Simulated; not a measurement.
# Charge state +1 of Co_Al in AlN (F-43m), part 2 of 2

Wanted: the geometry of Co_Al at charge +1 in AlN (F-43m), and the states that it brings. We take a cell of 54 host atoms with 1 Al taken out and 1 Co put in.

Plane-wave PAW DFT, r2SCAN; relaxation and single points of a defect supercell at fixed charge in a uniform background.

So far: Starting point; Geometry, r2SCAN.

## 3. Levels and charges at this geometry

Level of this step: plane-wave PAW DFT, r2SCAN; single point of a charged defect supercell on the structure relaxed with r2SCAN; PAW set soft_1.

Defect states can disperse in a cell of this size, so the energy is taken again at a 2×2×2 shifted mesh, on the relaxed structure. This run also reports how far each state near the gap is spread, and the spin density at the nuclei.

The sampling is now a 2×2×2 shifted mesh.

qp1_M5.point/input.yaml

```yaml
crystal:
  checkpoint: "../qp1_M5.relax.run"
  host: checkpoint
total_charge: 1
basis:
  ecutwfc: 500
  xc_grid: 2
hamiltonian:
  xc: r2scan
  pseudopotentials: { kind: paw, paw: { folder: soft_1 } }
kpoints:
  mp_grid: { grid: [2, 2, 2], shift: [0.5, 0.5, 0.5] }
magnetization:
  spin_polarized: true
  initial_magnetization: 5
  spin_locking: { lock_magnetization: hard }
scf:
  occupations: { method: fermi_dirac, width: 0.01 }
  max_iter: 100
output:
  forces: true
  eigenvalues: true
  charged_corrections:
    epsilon: 4.64
    static_epsilon: 8.51
    defect_position: [0.333333, 0.666667, 0.666667]
  eigenstates: { localisation: true }
  populations: true
  efg: {}
  band_densities: [{ bands: [v1, v1] }, { bands: [c1, c1] }]
  write_density: true
  write_potential: true
  volumetric_format: npy
  elf: true
checkpoint:
  read: "../qp1_M5.relax.run"
  write: "../qp1_M5.point.run"
  compress: false
  write_wavefunctions: false
  write_every: 100000
```

Started as:

```
> dft run input.yaml --threads 4 --pin off --max-ram 7536MiB --backend cpu --events-out ev --progress --plain --runs-dir out
```

Numbers of over 12 decimals in the logs are rounded to 6 here.

The program printed:

```text
[...]
crystal.checkpoint: the structure is that of <dir>, a `relax` run, at its step 5: its result, under r2scan at a charge of 1 e; 54 atoms read, 1 with a starting moment; crystal.structure_sha256 for this input is
[...]
Crystal: 54 atoms, lattice volume = 563.102 Å³
Basis set: ecut = 500 eV, 14331 PW (Γ), exchange–correlation on 144×144×144 points (8 copies of the dense FFT grid, shifted against one another)
Bands: 171, of which v1, the nominal top of the filled ones, is band 115 counted from 1 (114 counted from 0)
Symmetry: 1 space group operations
[...]
k-points: 4 of 8 (time reversal used)
[...]
Stability of the state it starts from, as read at its close in the collinear treatment: not read, because the mixer in use, unlike msr1, does not test its closes by its own steps (another_mixer); its run was given moments
Starting moments: Σ|m| = 5 μB on 1 of 54 sites; this step starts from the density that it was given
[...]
SCF iter  11: F=-29662.156976 eV  HF=-29662.156976 eV  |F-HF|=3.34e-8  |Δ(HF+E_count)|=   3.58e-8  Δρ=3.37e-6 (↑1.08e-6 ↓3.37e-6)  dr2=8.91e-8  dr2_τ=4.64e-10  dr2_m=1.04e-8  M=5.000 μB ∫|m|=5.069 μB  ethr=4.37e-11  ⟨swp⟩=5.0  Hψ=6252  notcnv=0
SCF 1 converged in 11 iterations: F = -29662.156976 eV  dr2 = 8.91e-8
[...]
this state was not tested for a lower state beside it, because the mixer in use, unlike msr1, does not test its closes by its own steps (another_mixer; see scf.mixing.algorithm and scf.lower_state_search)
SCF converged after 11 iterations
Magnetization: 5.0000 μB (117.0000 up, 112.0000 down)
Absolute magnetization: 5.0702 μB (∫|ρ↑−ρ↓|, with the PAW one-centre terms)
[...]
Per-site moments (μB) at R_I (Å): [(4.816910988003768e-5, 0.778334), (-0.000207389, 0.777316), (5.112386884967856e-5, 0.778356), [... 51 left out ...]
Free energy (F): -29662.156976 eV
[...]
Internal energy: -29662.156976 eV  (E = F + TS)
E sigma→0 (E₀):  -29662.156976 eV
Fermi energy:    7.516180 (↑ 9.194000, ↓ 7.368565) eV
[...]
--- Forces (eV/Å), atoms counted from 1 ---
  atom   1  Al     0.03772240     0.03471120     0.03635218
  atom   2  N     -0.04569334    -0.04273861    -0.04313496
  [... 15 atoms left out ...]
  atom  18  N     -0.13913749     0.03918544     0.03962474
  [... 2 atoms left out ...]
  atom  21  Al     0.01110185     0.00364856     0.05632141
  [... 1 atom left out ...]
  atom  23  Al     0.02910110     0.01615462     0.02997720
  [... 6 atoms left out ...]
  atom  30  N      0.04103639    -0.14173070     0.04279000
  [... 3 atoms left out ...]
  atom  34  N      0.04392872     0.04393875    -0.14448811
  atom  35  Co    -0.02737801    -0.02245353    -0.01832332
  atom  36  N     -0.00774988    -0.00785800    -0.00703595
  [... 10 atoms left out ...]
  atom  47  Al     0.00550514     0.05499176     0.01222930
  [... 3 atoms left out ...]
  atom  51  Al     0.00268285     0.01291382     0.05751337
  [... 1 atom left out ...]
  atom  53  Al     0.01460685     0.03064132     0.03102897
  [... 1 atom left out ...]
  max |Σ_I F_I| component: 1.94e-2 eV/Å
--- PAW observables at the nuclei: V_zz in 10²¹ V/m², potentials from the cell's mean, atoms counted from 1 ---
  [... 34 lines on atoms farther from the defect left out ...]
  atom  18  N  V_zz =    +1.697639   η = 0.0262   by run symmetry: allowed
            electrostatic potential = -515.839495 V   contact ρ = 1412.350365 e/Å³   contact ρ_s (e/Å³): all electrons +0.729733, valence +1.155996
  [... 4 lines on atoms farther from the defect left out ...]
  atom  21  Al V_zz =    +1.138177   η = 0.1826   by run symmetry: allowed
[...]
atom  23  Al V_zz =    +1.197778   η = 0.2858   by run symmetry: allowed
[...]
atom  30  N  V_zz =    +1.702472   η = 0.0269   by run symmetry: allowed
[...]
atom  34  N  V_zz =    +1.707035   η = 0.0271   by run symmetry: allowed
[...]
atom  35  Co V_zz =    -0.042479   η = 0.7530   by run symmetry: allowed
[...]
atom  36  N  V_zz =    +1.664079   η = 0.0018   by run symmetry: allowed
[...]
atom  47  Al V_zz =    +1.140234   η = 0.1812   by run symmetry: allowed
[...]
atom  51  Al V_zz =    +1.134797   η = 0.1837   by run symmetry: allowed
[...]
atom  53  Al V_zz =    +1.194900   η = 0.2873   by run symmetry: allowed
[...]
--- Charged-cell corrections in eV (Makov–Payne, q = +1.000 e, ε = 4.640 of the electrons, 8.510 with the ions) ---
[...]
E_corr1          = +0.542727  (monopole, q²α_M/2εL)
  F Makov-Payne    = n/a  (the rows are of the electrons' constant alone; dft place-levels tells what screens the charge)
[...]
--- Band table (eV; the first three rows and the last of 8) ---
[...]
[... further k-points left out ...]
--- Löwdin populations: 54 sites ---
  site symbol       q [e]    m [muB]
     0     Al      1.8764    -0.0006
     1      N      6.0406    -0.0002
  [... 15 atoms left out ...]
    17      N      5.9800     0.4400
  [... 2 atoms left out ...]
    20     Al      1.8917     0.0004
  [... 1 atom left out ...]
    22     Al      1.8915     0.0008
  [... 6 atoms left out ...]
    29      N      5.9800     0.4399
  [... 3 atoms left out ...]
    33      N      5.9802     0.4395
    34     Co     15.4356     2.9208
    35      N      5.9801     0.4407
  [... 10 atoms left out ...]
    46     Al      1.8917     0.0005
  [... 3 atoms left out ...]
    50     Al      1.8917     0.0004
  [... 1 atom left out ...]
    52     Al      1.8915     0.0008
  [... 1 atom left out ...]
  spilling = 0.007689 (of n_electrons = 229.000000)
--- Band densities, each state counted as filled ---
  window                                       electrons  max residual (eV)  cut levels
  bands: [v1, v1]                    1.000000 + 1.000000             1.8e-5           0
  bands: [c1, c1]                    1.000000 + 1.000000             2.1e-5           2
```

Run time: 2.2 min. Hardware: 4 threads of Arm Neoverse V1, shared host; peak memory 3.1 GiB; 8.5 min of CPU time.

Under r2SCAN at a 2×2×2 shifted mesh the largest force component on this structure is 0.14 eV/Å, so it isn't at rest in these settings.

States next to the filling edge at the first k-point, on the run's own zero (eigenstates.tsv). The participation number counts the atoms that a state is spread over, of 54; bands count from 0.

```
spin  band  energy (eV)  occupation  participation  largest share on  share
down   106        6.446        1.00           24.5               N10   0.10
down   107        6.501        1.00           30.9               N48   0.05
down   108        6.550        1.00           31.9               N38   0.05
down   109        6.550        1.00           31.9               N38   0.05
down   110        6.778        1.00           26.5                N2   0.07
down   111        6.778        1.00           26.5               N40   0.07
down   112        7.986        0.00            2.1              Co35   0.68
down   113        7.986        0.00            2.1              Co35   0.68
down   114        8.780        0.00            3.3              Co35   0.52
down   115        8.932        0.00            3.5              Co35   0.49
down   116        8.933        0.00            3.5              Co35   0.49
  up   111        6.525        1.00           26.6               N38   0.09
  up   112        6.726        1.00           23.5                N2   0.08
  up   113        6.726        1.00           23.5               N40   0.08
  up   114        6.798        1.00            7.2               N36   0.27
  up   115        7.073        1.00            9.1               N34   0.22
  up   116        7.074        1.00            9.1               N18   0.21
  up   117       12.034        0.00           50.2               Al9   0.03
  up   118       12.072        0.00           49.4               Al9   0.03
  up   119       12.073        0.00           49.4               Al9   0.03
  up   120       12.146        0.00           53.3               N10   0.02
  up   121       12.852        0.00           48.9              Al11   0.03
```

Under r2SCAN at the first k-point of a 2×2×2 shifted mesh, the highest filled state is spin up, spread over 9 of 54 atoms, and the lowest empty one, 0.91 eV above it, is spin down, spread over 2 of 54 atoms.

Valence electrons by atom (Löwdin), nearest atoms first, with the excess over far atoms of the same element, which can also hold differences between inequivalent host sites (the log counts sites from 0):

```
atom  distance from the centre (Å)  electrons  excess
Co35                          0.01     15.436       -
 N36                          1.89      5.980  -0.058
 N34                          1.90      5.980  -0.058
 N30                          1.90      5.980  -0.058
 N18                          1.91      5.980  -0.058
Al53                          3.10      1.892   0.014
Al51                          3.10      1.892   0.014
Al47                          3.11      1.892   0.014
```

The largest moments in the atoms' spheres: Co35 2.85, N18 0.30, N30 0.30, N34 0.30, N36 0.30, N42 0.02 μB.

Contact couplings A = (2/3) μ0 ge μB gN μN ρs / (2S h), for each element's most abundant magnetic isotope:

```
atom  isotope  distance from the centre (Å)  contact spin density (e/Å³)  A (MHz)
Co35     59Co                          0.01                        -2.62    -82.0
 N36      14N                          1.89                        0.746      7.1
 N18      14N                          1.91                        0.730      7.0
 N30      14N                          1.90                        0.730      7.0
 N34      14N                          1.90                        0.729      7.0
Al17     27Al                          3.12                       0.0722      2.5
Al29     27Al                          3.12                       0.0721      2.5
Al33     27Al                          3.11                       0.0721      2.5
Al31     27Al                          3.11                       0.0697      2.4
Al23     27Al                          3.11                       0.0696      2.4
```

Spin density in the ac plane at fractional y = 0.667, through the centre, with atoms of Al and Co within 0.45 Å of it.

Ten even steps from '_' (0.00 × 1e0 e/Å³) to '@' (7.19 × 1e0 e/Å³), each cell a mean:
```
____________________________________________________
____________________________________________________
____________________________________________________
____________________________________________________
____________________________________________________
____________________________________________________
______________::--..________________________________
______________::@@##..______________________________
________________==**::______________________________
__________________..________________________________
____________________________________________________
____________________________________________________
____________________________________________________
____________________________________________________
____________________________________________________
____________________________________________________
____________________________________________________
____________________________________________________
____________________________________________________
____________________________________________________
____________________________________________________
____________________________________________________
____________________________________________________
____________________________________________________
```
Columns run along a (9.3 Å), rows up along c (9.3 Å). Atoms in or near the plane, at fractional coordinates: Al at (0.00, 0.00), Al at (0.00, 0.33), Al at (0.00, 0.67), Al at (0.33, 0.00), Al at (0.33, 0.33), Co at (0.33, 0.67), Al at (0.67, 0.00), Al at (0.67, 0.33), Al at (0.67, 0.67).

ELF in the ac plane at fractional y = 0.667, through the centre, with atoms of Al and Co within 0.45 Å of it. It is the smooth field of the valence electrons, not physical close to the nuclei.

Ten even steps from '_' (0.02) to '@' (0.83), each cell a mean:
```
____..--==++--________::==++==::________::==++==..__
----::..........::----::..........::----::........::
%%@@%%**::____::++%%@@%%++..____--##@@@@##==..__..==
%%@@@@@@**::..::++%%@@@@%%++::..==##@@@@@@%%==....==
%%@@@@@@%%--....--##@@@@@@%%++..--##@@@@@@@@%%==..==
##@@@@@@@@==::::::--##@@@@@@%%--..++@@@@@@@@@@##::..
::##@@@@%%==::==++==--##@@@@@@==__..++@@@@@@@@%%::__
....**####==::++%%##----++##%%==__....==%%%%%%##::__
____..--==::..--**##==::::--==::________--==++==..__
::----::........::----::..........::----::........::
%%@@%%**--____..::::--::::..____--##%%@@##==..__..==
%%@@@@@@##--..::++########++::..==##@@@@@@%%++....++
%%@@@@@@@@##--..++%%@@@@@@%%++..--##@@@@@@@@%%==..==
##@@@@@@@@@@++..--%%@@@@@@@@%%--..++@@@@@@@@@@##::..
::##@@@@@@@@**____--%%@@@@@@@@==____++@@@@@@@@%%::__
....**%%%%%%++______--##%%%%%%==__..__==%%%%%%##::__
____..--==++--________::======::________::==++==..__
----::::........::----::..........::----::........::
%%@@%%**--____::**%%@@%%++::____--##@@@@##==..__..==
%%@@@@@@##--..::**@@@@@@%%**::..==##@@@@@@%%++....++
%%@@@@@@@@##--::**@@@@@@@@@@**..--##@@@@@@@@%%==..==
##@@@@@@@@@@++..--%%@@@@@@@@@@--..++@@@@@@@@@@##::..
..##@@@@@@@@**____--%%@@@@@@@@==____++@@@@@@@@%%::__
....**%%%%%%**__..__--##%%%%%%==__..__==%%%%%%##::__
```
Columns run along a (9.3 Å), rows up along c (9.3 Å). Atoms in or near the plane, at fractional coordinates: Al at (0.00, 0.00), Al at (0.00, 0.33), Al at (0.00, 0.67), Al at (0.33, 0.00), Al at (0.33, 0.33), Co at (0.33, 0.67), Al at (0.67, 0.00), Al at (0.67, 0.33), Al at (0.67, 0.67).

Electrostatic potential energy in the ac plane at fractional y = 0.667, through the centre, with atoms of Al and Co within 0.45 Å of it. With pseudopotentials it is smooth inside the atoms' cores, unlike the true potential.

Ten even steps from '_' (-11 eV) to '@' (16 eV), each cell a mean:
```
%%++..==####==::**%%--::**##**----##%%::--**##++::==
......==**##**==::::..::++####**--::::..--**####++::
==--==++########++==--==**######**++----++**######**
##**++**##########**++++**##########**++**##########
**++::--****++++****==::==****++++****--::******++++
--++--::==++..____--==::::++==::..::====..--++--....
--::==++++++________::++++**==..==++::==++++++::::++
@@==::**##**..________--**##++..**@@##::++##**----@@
%%++..==####==________..**##**--::##%%::::**##++::==
::::..==**##**==______..++####**--::--..::**####++::
==--==++########++--::==**######**++----++**######**
##**++**##########**++++**##########**++**##########
**++::--****++++****==::==****++++****--::****++++++
--++--::==++::..::==++::::++==::..::====..--++--..::
==::==++++++..--++::--++++++==..==++::--++++++::::++
@@==::**##**::++@@%%::==**##++..**@@##::++##**--::%%
%%**..==####==::**%%--::**##**--::##%%::::**##++::==
::::..==**##**==::::::::++####**--::::..::**####++::
==--==++######**++----==**######**++----++**######**
##**++**##########**++++############**++**##########
**++::--****++++++**==::==****++++****--::****++==++
--++--..==++::..::--++::::++==....::====..--++--....
==::==++++++..==**----++++**==..++==::==++++++::--**
@@==::**##**::++@@%%::==**##++..##@@**::++##**--::@@
```
Columns run along a (9.3 Å; values clipped at the 3rd and 97th percentile), rows up along c (9.3 Å). Atoms in or near the plane, at fractional coordinates: Al at (0.00, 0.00), Al at (0.00, 0.33), Al at (0.00, 0.67), Al at (0.33, 0.00), Al at (0.33, 0.33), Co at (0.33, 0.67), Al at (0.67, 0.00), Al at (0.67, 0.33), Al at (0.67, 0.67).

From the caveats of place-levels on the r2SCAN run of this state at a 2×2×2 shifted mesh, each cut to its opening words:

- charge +1 (5 μB): its alignment with the host at atomic sites is doubtful: the mean over the far sites moves by -0.0979 eV from their farther parts to their nearer, more than [...]
- charge +1 (5 μB): flagged: stability check not made

## 4. Results

| Property | Result |
| --- | --- |
| charge | +1 |
| total moment | 5.00 μB, locked in the input |
| energy gained in the first finished relaxation of this state as set up | 1.84 eV, from the randomly displaced start |
| largest displacement from the ideal sites | 0.03 Å |
| neighbours of Co35 | N 1.90, N 1.90, N 1.90, N 1.90, Al 3.11, Al 3.11, Al 3.11, Al 3.11, Al 3.11, Al 3.11, Al 3.11, Al 3.11, Al 3.11, Al 3.11 Å |
| correction by place-levels, image charge and alignment (r2SCAN) | 0.42 eV |
| move of Co35 off its site | 0.00 Å |
| highest filled state at the first k-point | spin up, spread over 9 of 54 atoms |
| lowest empty state at the first k-point | 0.91 eV above it, spin down, spread over 2 of 54 atoms |
| largest moment in an atom's sphere | 2.85 μB on Co35 |
| largest contact hyperfine coupling | -82 MHz (59Co, Co35) |

**Reading.** At charge +1 the cell relaxes by 1.84 eV from its start (a figure that depends in part on that start) in its first finished relaxation; after the last one (r2SCAN) atoms stand up to 0.03 Å from the ideal sites; at the first k-point the highest filled state is spread over 9 of 54 atoms and the lowest empty one lies 0.91 eV above it. place-levels (r2SCAN) holds charge +1 at 5 μB (lowest), 1 μB (0.28 eV over the lowest) and 3 μB (0.36 eV over the lowest), and puts (+1/0) at 0.74 eV above the valence top, with a gap of 3.92 eV. The energy fell by 1.839 eV from the randomly displaced start; against the sites as typed, Al29 ends farthest off, by 0.03 Å, once the mean shift is taken out. Against a neutral run at the same places, place-levels reads the difference in charge as narrow (0.73 Å where it is widest against the cell, wide from 1.31 Å); the carrier so read can be that of either run. Keep in mind: r2SCAN makes the gap too small and tends to spread out bound carriers; force components of up to 0.14 eV/Å remain in a run at the final settings.

[Logs are printed without paths, hosts, clocks, repeated set-up lines and the standing remarks that a program may print on its own settings, such as how far it seeks lower states.]

[Hosts, paths, dates, database ids (printed as entryN), source tags and the programs' standing remarks are cut or masked in the printed files.]

[A defect's name tells the site on which it was built; relaxed atoms can leave that site.]

[For some hosts the program warned that the k-mesh of the response run may be too coarse for force constants and the static dielectric constant; such warnings are not shown here.]
